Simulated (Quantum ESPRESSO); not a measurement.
# AlAs: pressure against volume, fitted and tested on a withheld row

System: AlAs, 1 Al and 1 As in the cell, space group F-43m. From the study “AlAs (F-43m): a volume series of phonon spectra”.

Method: DFT LDA, scalar-relativistic, plane waves, GBRV ultrasoft pseudopotentials (Quantum ESPRESSO 7.5). Settings shared by all rows: cutoff 40 Ry, 8×8×8 k-mesh, fixed occupations, SCF threshold 1.00e-12 Ry. The supercell is 9.9 Å across at its narrowest and was not tested against a larger one: only its own wavevectors are exact, and acoustic branches between them, with the entropy at low temperature, can be off.

Each row is one run; the cell is scaled evenly and the fractional positions agree within 0.0002.

The table, with one value held back (times on 4 MPI ranks of Arm Neoverse V2, shared host):

```
volume (Å³/atom)  pressure (GPa)   time
          21.706           2.460  2.7 s
          22.042               ?  2.4 s
          22.378          -0.001  2.3 s
          22.713          -1.093  2.4 s
          23.049          -2.101  2.6 s
          23.496          -3.327  2.5 s
```

**Question.** What pressure should the row at volume = 22.042 Å³/atom hold? Fit a suitable law to the other rows.

**Law.** The bulk modulus is B = −dP/d ln V, and it changes with volume, so the pressure is fitted as a parabola in u = ln(V/22.713). In symbols, P = c0 + c1 u + c2 u², with pressure in GPa.

**Fit.** Least squares on 5 rows gives c0 = -1.09217, c1 = -71.2114 and c2 = 156.706.

```
volume (Å³/atom)          u  computed      fit  computed − fit
          21.706  -0.045349     2.460   2.4594          0.0006
          22.378  -0.014859    -0.001   0.0006         -0.0016
          22.713          0    -1.093  -1.0922         -0.0008
          23.049   0.014685    -2.101  -2.1041          0.0031
          23.496   0.033893    -3.327  -3.3257         -0.0013
```

At V = 22.713, where u = 0, the slope gives B = −dP/d ln V = 71.2 GPa. The fit crosses zero pressure at u = -0.0149, V = 22.38 Å³/atom.

**Prediction.** At volume = 22.042 Å³/atom, u = -0.029988, so the law predicts 1.1842 GPa. The computed value is 1.181 GPa, 0.0032 below the prediction (0.3 % of it). The row lies between fitted rows, so this is an interpolation. The miss is 1.9 times the rms residual of the fit, 0.0017.

[Logs are printed without paths, hosts, clocks, repeated set-up lines and the standing remarks that a program may print on its own settings, such as how far it seeks lower states.]

[Hosts, paths, dates, database ids (printed as entryN), source tags and the programs' standing remarks are cut or masked in the printed files.]

[A step with changed settings may run another functional than the one named; its input shows which.]
